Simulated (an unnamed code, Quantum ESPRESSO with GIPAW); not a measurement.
## KHCO3 (Kalicinite): NMR parameters from first principles

Aim: the magnetic shielding tensor of every site in KHCO3 (Kalicinite) and the field gradients at its nuclei.

**The experiment to be reproduced.** 13C isotropic shift 161.4 ppm, in “Capturing carbon dioxide from air with charged-sorbents” (2024; PMC11186774). Shifts are on the scales named with the reference lines below.

Program: Quantum ESPRESSO with GIPAW 8.0dev (patched build). Level of theory: DFT, PBEsol, plane-wave PAW (pslibrary 1.0.0 recipes), scalar-relativistic, GIPAW; a patched development version of the program. Results are calculated unless marked as measured.

**1. The starting structure**

It takes space group P2_1/c (No. 14, monoclinic). Conventional cell: a = 3.711 Å, b = 5.631 Å, c = 15.141 Å, α = 90.00°, β = 103.75°, γ = 90.00°. Nearest to K lie 8 O at 2.74 to 3.00 Å. Nearest to O lie 2 H at 1.05 to 2.72 Å and 1 C at 1.35 Å and 2 K at 2.80 to 2.91 Å. O has 1 C at 1.28 Å and 2 H at 1.48 to 2.34 Å and 2 K at 2.74 to 2.83 Å nearest. Nearest to O lie 1 C at 1.26 Å and 4 K at 2.74 to 3.00 Å. Nearest to C lie 3 O at 1.26 to 1.35 Å. H has 1 O at 1.05 Å nearest. Farther neighbours and most contacts between anions are not listed.

The cell is an entry of the Crystallography Open Database.

This structure had its atoms relaxed beforehand (DFT, PBEsol-D3(BJ), plane-wave PAW, default files (PAW set soft_2), scalar-relativistic, the unnamed code), starting from the database entry, since shieldings follow bond lengths closely.

**2. The SCF step**

GIPAW is a response on top of the ground state, so the wavefunctions come first. Their errors pass straight into the induced current, hence the tight threshold. No empty states are asked for: the response is solved without them. The D3 switch adds an energy alone and leaves the states untouched. The mesh has a spacing of 0.44 Å⁻¹ at most. The PAW files were made with ld1.x from the pslibrary 1.0.0 recipes, with GIPAW reconstruction switched on.

Input file scf.in:

```
&control
  calculation = 'scf'
  prefix = 'x'
  outdir = './tmp/'
  pseudo_dir = './'
/
&system
  ibrav = 0
  nat = 24
  ntyp = 4
  ecutwfc = 55
  ecutrho = 330
  nbnd = 64
  vdw_corr = 'grimme-d3'
  dftd3_version = 4
/
&electrons
  conv_thr = 1.0d-10
  mixing_beta = 0.7
  electron_maxstep = 100
/
ATOMIC_SPECIES
  K 39.098 K.pbesol-spn-kjpaw_psl.1.0.0-gipaw.UPF
  O 15.999 O.pbesol-n-kjpaw_psl.1.0.0-gipaw.UPF
  C 12.011 C.pbesol-n-kjpaw_psl.1.0.0-gipaw.UPF
  H 1.008 H.pbesol-kjpaw_psl.1.0.0-gipaw.UPF
CELL_PARAMETERS angstrom
  3.71070000 0.00000000 0.00000000
  0.00000000 5.63070000 0.00000000
  -3.59972613 0.00000000 14.70635087
ATOMIC_POSITIONS crystal
  K 0.04672672 0.47276419 0.66599248
  K 0.95327328 0.97276419 0.83400752
  K 0.95327328 0.52723581 0.33400752
  K 0.04672672 0.02723581 0.16599248
  O 0.43660616 0.77831621 0.57605752
  O 0.56339384 0.27831621 0.92394248
  O 0.56339384 0.22168379 0.42394248
  O 0.43660616 0.72168379 0.07605752
  O 0.44695979 0.17884699 0.58091159
  O 0.55304021 0.67884699 0.91908841
  O 0.55304021 0.82115301 0.41908841
  O 0.44695979 0.32115301 0.08091159
  O 0.29905634 0.96657589 0.69269520
  O 0.70094366 0.46657589 0.80730480
  O 0.70094366 0.03342411 0.30730480
  O 0.29905634 0.53342411 0.19269520
  C 0.39205789 0.98281433 0.61833555
  C 0.60794211 0.48281433 0.88166445
  C 0.60794211 0.01718567 0.38166445
  C 0.39205789 0.51718567 0.11833555
  H 0.48789510 0.81093965 0.51182335
  H 0.51210490 0.31093965 0.98817665
  H 0.51210490 0.18906035 0.48817665
  H 0.48789510 0.68906035 0.01182335
K_POINTS automatic
  4 3 1 1 1 1
```

On the command line:

```console
$ mpirun -np 8 pw.x -nk 4 -in scf.in > scf.out
```

Log:

```text
using ibrav=0 with symmetry is DISCOURAGED, use correct ibrav instead

     bravais-lattice index     =            0
     lattice parameter (alat)  =       7.0122  a.u.
     unit-cell volume          =    2073.5750 (a.u.)^3
     number of atoms/cell      =           24
     number of atomic types    =            4
     number of electrons       =       128.00
     number of Kohn-Sham states=           64
     kinetic-energy cutoff     =      55.0000  Ry
     charge density cutoff     =     330.0000  Ry
     scf convergence threshold =      1.0E-10
     mixing beta               =       0.7000
     number of iterations used =            8  plain     mixing
     Exchange-correlation= SLA-PW-PSX-PSC
                           (   1   4  10   8   0   0   0)
[...]
K                 9.00    39.09800     K ( 1.00)
     O                 6.00    15.99900     O ( 1.00)
     C                 4.00    12.01100     C ( 1.00)
     H                 1.00     1.00800     H ( 1.00)

      4 Sym. Ops., with inversion, found ( 2 have fractional translation)
[...]
DFT-D3 Dispersion Correction (3-body terms):
       Reference C6 values for interpolation:

         atom   Coordination number   C6
         H          0.912             6.05
         H          0.000            15.18
         C          0.000            98.23
[...]
K          0.000          9967.00
         K          0.977           676.04

       Values used:

         atom   Coordination number  R0_AB[au]  C6      C8
         K         15.063            4.007    676.04 129074.98
         K         15.063            4.007    676.04 129074.98
         K         15.063            4.007    676.04 129074.98
[...]
H          1.233            2.062      6.08     73.46
         H          1.233            2.062      6.08     73.46

         Molecular C6 ( Ry / a.u.^6 ) =     34223.33

     number of k points=     4
[...]
Dense  grid:   209905 G-vectors     FFT dimensions: (  45,  64, 180)

     Smooth grid:   114311 G-vectors     FFT dimensions: (  36,  54, 144)

     Check: negative core charge=   -0.000006

     Initial potential from superposition of free atoms

     starting charge     127.9255, renormalised to     128.0000
     Starting wfcs are  100 randomized atomic wfcs

     Self-consistent Calculation

     iteration #  1     ecut=    55.00 Ry     beta= 0.70
     Davidson diagonalization with overlap
     ethr =  1.00E-02,  avg # of iterations =  2.0

     total energy              =   -1015.37453356 Ry
     estimated scf accuracy    <       3.69175135 Ry

     iteration #  2     ecut=    55.00 Ry     beta= 0.70
     Davidson diagonalization with overlap
     ethr =  2.88E-03,  avg # of iterations =  6.5

     total energy              =   -1017.22802274 Ry
     estimated scf accuracy    <       2.76777157 Ry

     iteration #  3     ecut=    55.00 Ry     beta= 0.70
     Davidson diagonalization with overlap
     ethr =  2.16E-03,  avg # of iterations =  2.0

     total energy              =   -1017.05082922 Ry
     estimated scf accuracy    <       0.66726282 Ry

[...]
total energy              =   -1017.69782907 Ry
[...]
iteration # 42     ecut=    55.00 Ry     beta= 0.70
     Davidson diagonalization with overlap
     ethr =  2.09E-12,  avg # of iterations =  2.0

     total energy              =   -1017.69782907 Ry
     estimated scf accuracy    <          1.1E-09 Ry

     iteration # 43     ecut=    55.00 Ry     beta= 0.70
     Davidson diagonalization with overlap
     ethr =  8.76E-13,  avg # of iterations =  6.0

     End of self-consistent calculation
     [one-electron energies left out]

!    total energy              =   -1017.69782907 Ry
     total all-electron energy =     -6920.263358 Ry
     estimated scf accuracy    <          4.5E-11 Ry

     The total energy is the sum of the following terms:
     one-electron contribution =    -324.24263610 Ry
     hartree contribution      =     222.03248802 Ry
     xc contribution           =    -154.40982185 Ry
     ewald contribution        =    -411.64245446 Ry
     DFT-D3 Dispersion         =      -0.13291729 Ry
     one-center paw contrib.   =    -349.30248739 Ry

     convergence has been achieved in  43 iterations
[...]
JOB DONE.
```

Elapsed: 2.2 min, on 8 MPI ranks of Arm Neoverse V1, shared host; peak memory 1.9 GiB.

It converged in 43 cycles to an estimated accuracy of 4e-11 Ry, on 4 irreducible k-points.

**3. Magnetic response**

The job finds the current that a weak uniform field induces (applied as a long wave, q_gipaw) and the field that this current makes at each nucleus. On atoms with p or d valence electrons much of the paramagnetic part arises close to the nucleus, where the PAW partial waves rebuild the true states. pawproj makes the reconstruction use the PAW data sets' own projectors.

Input file nmr.in:

```
&inputgipaw
  job = 'nmr'
  prefix = 'x'
  tmp_dir = './tmp/'
  restart_mode = 'from_scratch'
  verbosity = 'low'
  q_gipaw = 0.01
  spline_ps = .true.
  conv_threshold = 1.0d-14
  use_nmr_macroscopic_shape = .false.
  pawproj(1) = .true.
  pawproj(2) = .true.
  pawproj(3) = .true.
  pawproj(4) = .true.
/
```

On the command line:

```console
$ mpirun -np 8 gipaw.x -in nmr.in > nmr.out
```

Log:

```text
[banner, memory and clock lines left out]
[a note of our patched build left out]

     Parallelizing q-star over 1 images

     IMPORTANT: XC functional enforced from input :
     Exchange-correlation= PBESOL
                           (   1   4  10   8   0   0   0)
     Any further DFT definition will be discarded
     Please, verify this is what you really want

     Check: negative core charge=   -0.000006
[...]
projs nearly linearly dependent: l=0  n1,n2= 1, 2  s=  0.99583929
[...]
projs nearly linearly dependent: l=0  n1,n2= 1, 2  s=  0.99970544
[...]
alpha_pv=     54.8405 eV

     spline_ps is .false., expect some extrapolation errors

     q-space interpolation up to    66.00 Rydberg

     GIPAW job: nmr
     NMR macroscopic correction: no
[...]
Computing the magnetic susceptibility     isolve=0    ethr=  0.1000E-13
     Starting from scratch
     k-point #    1 of     4      pool #  1    cpu time:       1.5
[...]
End of magnetic susceptibility calculation

     f-sum rule (1st term):
          -124.4955          0.0000          0.0444
             0.0000       -124.4589          0.0000
             0.0440          0.0000       -124.5704

     f-sum rule (2nd term):
            -2.4335          0.0000         -0.0456
             0.0000         -2.4582          0.0000
            -0.0457          0.0000         -2.3506

     f-sum rule (should be  -126.9160):
          -126.9290          0.0000         -0.0012
             0.0000       -126.9171          0.0000
            -0.0016          0.0000       -126.9210

[... susceptibilities left out ...]
     Contributions to the NMR chemical shifts: -------------------------------

     Macroscopic shape contribution in ppm:                    0.00
             0.0000          0.0000          0.0000
             0.0000          0.0000          0.0000
             0.0000          0.0000          0.0000

     Core contribution in ppm:

     Atom  1  K   pos: ( -0.599348  0.717383  2.639480)  core sigma:        1192.38
     Atom  2  K   pos: (  0.144208  1.476094  3.305362)  core sigma:        1192.38
     Atom  3  K   pos: (  0.629255  0.800040  1.323748)  core sigma:        1192.38
     Atom  4  K   pos: ( -0.114302  0.041328  0.657866)  core sigma:        1192.38
     Atom  5  O   pos: ( -0.122224  1.181035  2.283047)  core sigma:         270.50
     Atom  6  O   pos: ( -0.332917  0.422323  3.661795)  core sigma:         270.50
     Atom  7  O   pos: (  0.152130  0.336388  1.680181)  core sigma:         270.50
     Atom  8  O   pos: (  0.362823  1.095099  0.301433)  core sigma:         270.50
     Atom  9  O   pos: ( -0.116579  0.271386  2.302285)  core sigma:         270.50
     Atom 10  O   pos: ( -0.338562  1.030098  3.642557)  core sigma:         270.50
     Atom 11  O   pos: (  0.146485  1.246036  1.660943)  core sigma:         270.50
     Atom 12  O   pos: (  0.368468  0.487325  0.320671)  core sigma:         270.50
     Atom 13  O   pos: ( -0.372923  1.466704  2.745309)  core sigma:         270.50
     Atom 14  O   pos: ( -0.082218  0.707993  3.199533)  core sigma:         270.50
     Atom 15  O   pos: (  0.402829  0.050718  1.217919)  core sigma:         270.50
     Atom 16  O   pos: (  0.112124  0.809430  0.763695)  core sigma:         270.50
     Atom 17  C   pos: ( -0.207785  1.491345  2.450605)  core sigma:         199.99
     Atom 18  C   pos: ( -0.247355  0.732633  3.494237)  core sigma:         199.99
     Atom 19  C   pos: (  0.237692  0.026078  1.512623)  core sigma:         199.99
     Atom 20  C   pos: (  0.277261  0.784789  0.468991)  core sigma:         199.99
     Atom 21  H   pos: ( -0.008621  1.230538  2.028473)  core sigma:           0.00
     Atom 22  H   pos: ( -0.446519  0.471827  3.916370)  core sigma:           0.00
     Atom 23  H   pos: (  0.038528  0.286884  1.934755)  core sigma:           0.00
     Atom 24  H   pos: (  0.476425  1.045596  0.046859)  core sigma:           0.00

     Bare contribution in ppm:

     Atom  1  K   pos: ( -0.599348  0.717383  2.639480)  bare sigma:         122.01
[...]
Atom  2  K   pos: (  0.144208  1.476094  3.305362)  bare sigma:         122.01
[...]
Atom  3  K   pos: (  0.629255  0.800040  1.323748)  bare sigma:         122.01
[...]
Atom  4  K   pos: ( -0.114302  0.041328  0.657866)  bare sigma:         122.01
[...]
Atom  5  O   pos: ( -0.122224  1.181035  2.283047)  bare sigma:          26.04
[...]
Atom  6  O   pos: ( -0.332917  0.422323  3.661795)  bare sigma:          26.04
[...]
Atom  7  O   pos: (  0.152130  0.336388  1.680181)  bare sigma:          26.04
[...]
Atom  8  O   pos: (  0.362823  1.095099  0.301433)  bare sigma:          26.04
[...]
Atom  9  O   pos: ( -0.116579  0.271386  2.302285)  bare sigma:          13.42
[...]
Atom 10  O   pos: ( -0.338562  1.030098  3.642557)  bare sigma:          13.42
[...]
Atom 11  O   pos: (  0.146485  1.246036  1.660943)  bare sigma:          13.42
[...]
Atom  5  O   pos: ( -0.122224  1.181035  2.283047)  para_lq sigma:        -209.77
[...]
Atom  6  O   pos: ( -0.332917  0.422323  3.661795)  para_lq sigma:        -209.77
[...]
Atom  7  O   pos: (  0.152130  0.336388  1.680181)  para_lq sigma:        -209.77
[...]
Atom  8  O   pos: (  0.362823  1.095099  0.301433)  para_lq sigma:        -209.77
[...]
Atom  9  O   pos: ( -0.116579  0.271386  2.302285)  para_lq sigma:        -215.07
[...]
Atom 10  O   pos: ( -0.338562  1.030098  3.642557)  para_lq sigma:        -215.07
[...]
Atom 11  O   pos: (  0.146485  1.246036  1.660943)  para_lq sigma:        -215.07
[...]
Atom 12  O   pos: (  0.368468  0.487325  0.320671)  para_lq sigma:        -215.07
[...]
Atom 13  O   pos: ( -0.372923  1.466704  2.745309)  para_lq sigma:        -215.57
[...]
Atom 14  O   pos: ( -0.082218  0.707993  3.199533)  para_lq sigma:        -215.57
[...]
Atom 15  O   pos: (  0.402829  0.050718  1.217919)  para_lq sigma:        -215.57
[...]
Atom 16  O   pos: (  0.112124  0.809430  0.763695)  para_lq sigma:        -215.57
[...]
Atom 17  C   pos: ( -0.207785  1.491345  2.450605)  para_lq sigma:         -28.77
[...]
Atom 18  C   pos: ( -0.247355  0.732633  3.494237)  para_lq sigma:         -28.77
[...]
Atom 19  C   pos: (  0.237692  0.026078  1.512623)  para_lq sigma:         -28.77
[...]
Atom 20  C   pos: (  0.277261  0.784789  0.468991)  para_lq sigma:         -28.77
[...]
Atom 21  H   pos: ( -0.008621  1.230538  2.028473)  para_lq sigma:           0.00
[...]
Atom 22  H   pos: ( -0.446519  0.471827  3.916370)  para_lq sigma:           0.00
[...]
Atom 23  H   pos: (  0.038528  0.286884  1.934755)  para_lq sigma:           0.00
[...]
Atom 24  H   pos: (  0.476425  1.045596  0.046859)  para_lq sigma:           0.00
[...]
Total NMR chemical shifts in ppm: ---------------------------------------
     (adopting the Simpson convention for anisotropy and asymmetry)-----------

     Atom  1  K   pos: ( -0.599348  0.717383  2.639480)  Total sigma:        1196.70
          1205.0381         -0.1029         -0.5981
            -0.0407       1194.3323          3.7207
             2.5483          1.8528       1190.7294

     K       1    anisotropy:     12.61    eta:    0.7934
[...]
Atom  2  K   pos: (  0.144208  1.476094  3.305362)  Total sigma:        1196.70
[... its tensor is left out ...]
     Atom  3  K   pos: (  0.629255  0.800040  1.323748)  Total sigma:        1196.70
[... its tensor is left out ...]
     Atom  4  K   pos: ( -0.114302  0.041328  0.657866)  Total sigma:        1196.70
[... its tensor is left out ...]
     Atom  5  O   pos: ( -0.122224  1.181035  2.283047)  Total sigma:         101.06
           107.7382        -33.1836         38.8840
           -35.4885        124.2427         60.5411
            31.6620         68.7488         71.2020

     O       5    anisotropy:   -144.19    eta:    0.4207
[...]
Atom  6  O   pos: ( -0.332917  0.422323  3.661795)  Total sigma:         101.06
[... its tensor is left out ...]
     Atom  7  O   pos: (  0.152130  0.336388  1.680181)  Total sigma:         101.06
[... its tensor is left out ...]
     Atom  8  O   pos: (  0.362823  1.095099  0.301433)  Total sigma:         101.06
[... its tensor is left out ...]
     Atom  9  O   pos: ( -0.116579  0.271386  2.302285)  Total sigma:          57.53
           117.2328         24.3935         82.9837
             7.4871         31.1169         -7.1306
            76.8581        -59.9946         24.2551

     O       9    anisotropy:    158.60    eta:    0.8601
[...]
Atom 10  O   pos: ( -0.338562  1.030098  3.642557)  Total sigma:          57.53
[... its tensor is left out ...]
     Atom 11  O   pos: (  0.146485  1.246036  1.660943)  Total sigma:          57.53
[... its tensor is left out ...]
     Atom 12  O   pos: (  0.368468  0.487325  0.320671)  Total sigma:          57.53
[... its tensor is left out ...]
     Atom 13  O   pos: ( -0.372923  1.466704  2.745309)  Total sigma:          53.55
           164.7850        -13.0307         75.6289
             4.9101        -62.5395        -22.2195
            85.0871         13.8900         58.4185

     O      13    anisotropy:    231.79    eta:    0.5046
[...]
Atom 14  O   pos: ( -0.082218  0.707993  3.199533)  Total sigma:          53.55
[... its tensor is left out ...]
     Atom 15  O   pos: (  0.402829  0.050718  1.217919)  Total sigma:          53.55
[... its tensor is left out ...]
     Atom 16  O   pos: (  0.112124  0.809430  0.763695)  Total sigma:          53.55
[... its tensor is left out ...]
     Atom 17  C   pos: ( -0.207785  1.491345  2.450605)  Total sigma:           0.76
            35.0852         13.0572         14.2757
            12.9596        -46.0692        -27.7981
            15.0311        -26.6109         13.2569

     C      17    anisotropy:    -90.97    eta:    0.3749
[...]
Atom 18  C   pos: ( -0.247355  0.732633  3.494237)  Total sigma:           0.76
[... its tensor is left out ...]
     Atom 19  C   pos: (  0.237692  0.026078  1.512623)  Total sigma:           0.76
[... its tensor is left out ...]
     Atom 20  C   pos: (  0.277261  0.784789  0.468991)  Total sigma:           0.76
[... its tensor is left out ...]
     Atom 21  H   pos: ( -0.008621  1.230538  2.028473)  Total sigma:           7.09
            -0.5071          0.1365        -11.4804
             0.7736         -1.9186         -1.9603
           -12.2654         -0.8398         23.7057

     H      21    anisotropy:     32.30    eta:    0.1567
[...]
Atom 22  H   pos: ( -0.446519  0.471827  3.916370)  Total sigma:           7.09
[... its tensor is left out ...]
     Atom 23  H   pos: (  0.038528  0.286884  1.934755)  Total sigma:           7.09
[... its tensor is left out ...]
     Atom 24  H   pos: (  0.476425  1.045596  0.046859)  Total sigma:           7.09
[... its tensor is left out ...]
```

Run time: 13 min. Hardware: 8 MPI ranks; peak memory 1.4 GiB; 1.8 h of CPU time.

The f-sum rule is met to 0.013 of 126.9 (0.01 %). Converged shieldings require that this miss be small, but a small miss does not prove them.

From the symmetric part of each tensor, with principal values σ11 ≤ σ22 ≤ σ33: σ_iso is their mean, the span is σ33 − σ11 and the skew 3(σ_iso − σ22)/span. (gipaw.x prints an anisotropy in another convention.)

| site | atom no. | atoms in cell | σ_iso (ppm) | span (ppm) | skew |
| --- | --- | --- | --- | --- | --- |
| K | 1 | 4 | 1196.7 | 15.9 | 0.16 |
| O(1) | 5 | 4 | 101.1 | 164.4 | -0.51 |
| O(2) | 9 | 4 | 57.5 | 204.1 | 0.11 |
| O(3) | 13 | 4 | 53.6 | 270.8 | 0.42 |
| C | 17 | 4 | 0.8 | 102.3 | -0.56 |
| H | 21 | 4 | 7.09 | 33.99 | 0.80 |

The macroscopic shape term is switched off. For a spherical sample the valence susceptibility of this run would add about 8 ppm to every site, a rough estimate, since the susceptibility converges slowly and lacks part of the PAW terms. Differences within the crystal don't depend on it, but shieldings of different compounds can't be compared to better than a few ppm without it.

In this run the largest span is that of O(3) (site symmetry 1), with principal values -62.7, 15.3 and 208.1 ppm. On O(2) the middle shielded direction lies 3° off its short bond to C.

(Continued in part 2 of 2.)

[Banner, clock, file and message-heading lines were taken out of the pw.x and gipaw.x logs.]

[Logs are printed without paths, hosts, clocks, repeated set-up lines and the standing remarks that a program may print on its own settings, such as how far it seeks lower states.]

[Hosts, paths, dates, database ids (printed as entryN), source tags and the programs' standing remarks are cut or masked in the printed files.]

[Where no reference line passes its bar on scatter, no shift is given, so a measured shift of this compound may stand uncompared.]
